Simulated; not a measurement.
# SiMo3: what the settings do to the optical spectrum

Settings are changed, step by step, from a base run on SiMo3.

Method: DFT, PBE, plane-wave PAW, default files, scalar-relativistic, independent-particle optical response without local fields.

Most raw output is cut from this account.

**1. The starting structure**

The structure is cubic, space group Pm-3n (No. 223). The conventional cell has a = 4.889 Å, b = 4.889 Å, c = 4.889 Å, α = 90.00°, β = 90.00°, γ = 90.00°. Nearest to Mo lie 2 Mo at 2.44 Å and 4 Si at 2.73 Å. Nearest to Si lie 12 Mo at 2.73 Å. Farther neighbours are not listed.

**2. Spectrum**

The spectrum is a sum over vertical transitions between filled and empty bands at the fixed density, so many empty bands are needed.

input.yaml reads:

```yaml
crystal:
  lattice:
    - [4.889, 0.0, 0.0]
    - [0.0, 4.889, 0.0]
    - [0.0, 0.0, 4.889]
  atoms:
    - { symbol: Mo, position: [0.0, 0.5, 0.25] }
    - { symbol: Mo, position: [0.0, 0.5, 0.75] }
    - { symbol: Mo, position: [0.5, 0.25, 0.0] }
    - { symbol: Mo, position: [0.75, 0.0, 0.5] }
    - { symbol: Mo, position: [0.5, 0.75, 0.0] }
    - { symbol: Mo, position: [0.25, 0.0, 0.5] }
    - { symbol: Si, position: [0.5, 0.5, 0.5] }
    - { symbol: Si, position: [0.0, 0.0, 0.0] }
kpoints:
  mp_grid: { grid: [5, 5, 5] }
scf:
  occupations: { method: fermi_dirac, width: 0.05 }
hamiltonian:
  xc: pbe
  pseudopotentials: { kind: paw }
output:
  optics:
    e_range: [0, 14]
    de: 0.05
    sigma: 0.15
    drude_damping: 0.05
    nscf_kmesh: { grid: [6, 6, 6] }
    bands: { spectra_wanted_up_to: 14 }
```

Run with:

```sh
$ dft run input.yaml --threads 4 --pin off --max-ram 8192MiB --backend cpu --events-out ev --progress --plain --runs-dir out
```

Run time: 68 s. Hardware: 4 threads of Arm Neoverse V2, shared host; peak memory 1.5 GiB; 4.3 min of CPU time.

Numbers from this step:

* main peak of the optical conductivity above 1 eV, first axis: 3.979 eV
* Drude plasma energy, first axis: 5.700 eV
* bands summed: 97
* spectra valid up to: 20.05 eV
* program's estimate of the k-sum error in Im epsilon: 0.06 %
* electrons in the f-sum: 67.53

Im ε, any direction against photon energy; read off at these points:

```csv
photon energy (eV),"Im ε, any direction"
0.50,96.9
1.00,37.5
1.50,31.2
1.80,34.8
2.00,33.9
2.50,32.8
3.00,24.9
3.50,21.7
4.00,24.1
4.50,16.8
5.00,11.9
5.50,10.8
6.00,10.6
6.50,9.52
7.00,7.04
7.50,7.31
8.00,5.46
8.50,5.01
9.00,3.87
9.50,3.61
10.00,3.58
10.50,3.47
11.00,3.27
11.50,3.32
12.00,2.81
12.50,2.40
13.00,1.94
13.50,1.52
14.00,1.72
```

The most distinct maxima of the Im ε, any direction lie at 1.80 and 3.95 eV, the highest at 1.8 eV. 

**3. Functional LDA**

The cell stays as it is, so only the potential changes with the functional.

This step: DFT, LDA, plane-wave PAW, default files, scalar-relativistic, independent-particle optical response without local fields.

input.yaml, as its differences from that of step 2:

```diff
@@ -19,3 +19,3 @@
 hamiltonian:
-  xc: pbe
+  xc: lda
   pseudopotentials: { kind: paw }
```

Elapsed: 68 s, on 4 threads; peak memory 1.5 GiB; 4.3 min of CPU time.

This step gave:

* main peak of the optical conductivity above 1 eV, first axis: 3.961 eV
* Drude plasma energy, first axis: 5.698 eV
* spectra valid up to: 19.95 eV
* electrons in the f-sum: 67.46

The runs together. Im ε against photon energy; read off at these points:

```csv
photon energy (eV),base run,functional LDA
0.500,96.9,98.5
0.750,45.9,46.2
1.000,37.5,38.0
1.250,34.1,34.3
1.500,31.2,31.3
1.750,34.5,34.6
1.800,34.8,34.9
2.000,33.9,33.9
2.250,34.0,34.2
2.500,32.8,32.8
2.750,26.5,26.6
3.000,24.9,24.9
3.250,23.8,23.7
3.500,21.7,21.8
3.750,22.6,23.1
3.950,24.4,24.8
4.000,24.1,24.4
4.250,21.0,21.2
4.500,16.8,16.8
4.750,13.1,13.2
5.000,11.9,12.0
5.250,11.5,11.8
5.500,10.8,10.9
5.750,10.3,10.4
6.000,10.6,10.7
6.250,10.4,10.5
6.500,9.52,9.52
6.750,7.98,8.02
7.000,7.04,7.24
7.250,7.35,7.41
7.500,7.31,7.26
7.750,5.92,5.85
8.000,5.46,5.53
8.250,5.45,5.49
8.500,5.01,5.05
8.750,4.71,4.54
9.000,3.87,3.74
9.250,3.51,3.48
9.500,3.61,3.57
9.750,3.54,3.50
10.000,3.58,3.50
10.250,3.55,3.45
10.500,3.47,3.35
10.750,3.10,3.07
11.000,3.27,3.25
11.250,3.25,3.20
11.500,3.32,3.27
11.750,3.21,3.07
12.000,2.81,2.69
12.250,2.60,2.52
12.500,2.40,2.38
12.750,2.05,2.05
13.000,1.94,1.91
13.250,1.76,1.74
13.500,1.52,1.52
13.750,1.54,1.55
14.000,1.72,1.68
```

The conductivity's main peak above 1 eV goes from 3.98 to 3.96 eV and the Drude plasma energy along the first axis stays at 5.70 eV, at about the same cost.

**4. Functional r2SCAN**

The geometry of step 2 again, with the functional and the cutoff changed.

One rung up from the GGA: a meta-GGA.

This step: DFT, r2SCAN, plane-wave PAW, default files, scalar-relativistic, independent-particle optical response without local fields.

input.yaml, as its differences from that of step 3:

```diff
@@ -19,3 +19,3 @@
 hamiltonian:
-  xc: lda
+  xc: r2scan
   pseudopotentials: { kind: paw }
```

Total energies of two functionals don't compare. The cutoff isn't typed and follows the default for these files.

Run time: 86 s. Hardware: 4 threads; peak memory 1.8 GiB; 5.5 min of CPU time.

Read-outs, printed or worked out from the files:

```
main peak of the optical conductivity above 1 eV, first axis : 4.264 eV
Drude plasma energy, first axis                              : 5.856 eV
spectra valid up to                                          : 21.23 eV
program's estimate of the k-sum error in Im epsilon          : 0.07 %
electrons in the f-sum                                       : 70.84
```

The runs together. Table of Im ε by photon energy; read off at these points:

```csv
photon energy (eV),base run,functional r2SCAN
0.50,96.9,93.1
1.00,37.5,33.9
1.50,31.2,28.9
1.80,34.8,31.6
2.00,33.9,32.9
2.50,32.8,32.5
3.00,24.9,24.1
3.50,21.7,22.3
4.00,24.1,20.4
4.50,16.8,19.4
5.00,11.9,12.1
5.50,10.8,10.5
6.00,10.6,9.45
6.50,9.52,9.66
7.00,7.04,8.24
7.50,7.31,6.56
8.00,5.46,6.74
8.50,5.01,5.04
9.00,3.87,4.73
9.50,3.61,4.00
10.00,3.58,3.63
10.50,3.47,3.63
11.00,3.27,3.63
11.50,3.32,3.17
12.00,2.81,3.26
12.50,2.40,3.08
13.00,1.94,2.51
13.50,1.52,1.95
14.00,1.72,1.61
```

The conductivity's main peak above 1 eV goes from 3.98 to 4.26 eV and the Drude plasma energy along the first axis goes from 5.70 to 5.86 eV, at 1.3 times the base run's time.

**5. Spin-orbit coupling**

Spin-orbit coupling splits p, d and f bands, most on heavy atoms, and doubles the states to solve for.

This step: DFT, PBE, plane-wave PAW, default files, with spin-orbit coupling, independent-particle optical response without local fields.

input.yaml, as its differences from that of step 4:

```diff
@@ -19,4 +19,7 @@
 hamiltonian:
-  xc: r2scan
-  pseudopotentials: { kind: paw }
+  xc: pbe
+  pseudopotentials: { kind: paw_fr }
+magnetization:
+  noncollinear: true
+  spin_orbit: true
 output:
```

The job ended after 14 min (4 threads; peak memory 4.3 GiB).

The run was cut off at the time limit after its SCF cycle had converged; no result of it is taken.

**6. Cost and result**

Missteps, static runs and runs along another axis are left out of this table.

Times are for 4 threads of Arm Neoverse V2, shared host. Results by setting:

```csv
no.,run,"Drude plasma energy, first axis (eV)","main peak of the optical conductivity above 1 eV, first axis (eV)",time,memory (GiB)
1,spectrum,5.700,3.979,68 s,1.5
2,functional LDA,5.698,3.961,68 s,1.5
3,functional r2SCAN,5.856,4.264,86 s,1.8
```

**7. Results**

```
main peak of the optical conductivity above 1 eV, first axis : 3.98 eV
Drude plasma energy, first axis                              : 5.70 eV
```

**Reading.** The Drude plasma energy along the first axis moves most in “functional r2SCAN” (+3 %). It changes by under 1 % in “functional LDA”. Along x the bare Drude plasma energy is 5.7 eV; Re ε first rises through zero at 1.29 eV, far lower, because interband transitions screen the carriers. Im ε is 33 there, so the loss peak at that energy is weak. Across the runs of step 6 the Drude plasma energy, first axis runs from 5.70 eV (functional LDA) to 5.86 eV (functional r2SCAN). In the base run ε includes the program's bounded estimate of what the bands above those summed add. The carriers' damping of 0.05 eV is typed, not computed; at 0.8 eV the carriers give 8 % of Im ε along the first axis; the rest comes from the sum over bands, which at low energy also holds close bands and the noise of the mesh. The Fermi-Dirac width of 0.05 eV acts as an electron temperature of 580 K in the carriers' term. Besides steps told in other documents, this task had 1 step that ran out of time; those not told in a step above aren't shown.

[Logs are printed without paths, hosts, clocks, repeated set-up lines and the standing remarks that a program may print on its own settings, such as how far it seeks lower states.]

[Hosts, paths, dates, database ids (printed as entryN), source tags and the programs' standing remarks are cut or masked in the printed files.]
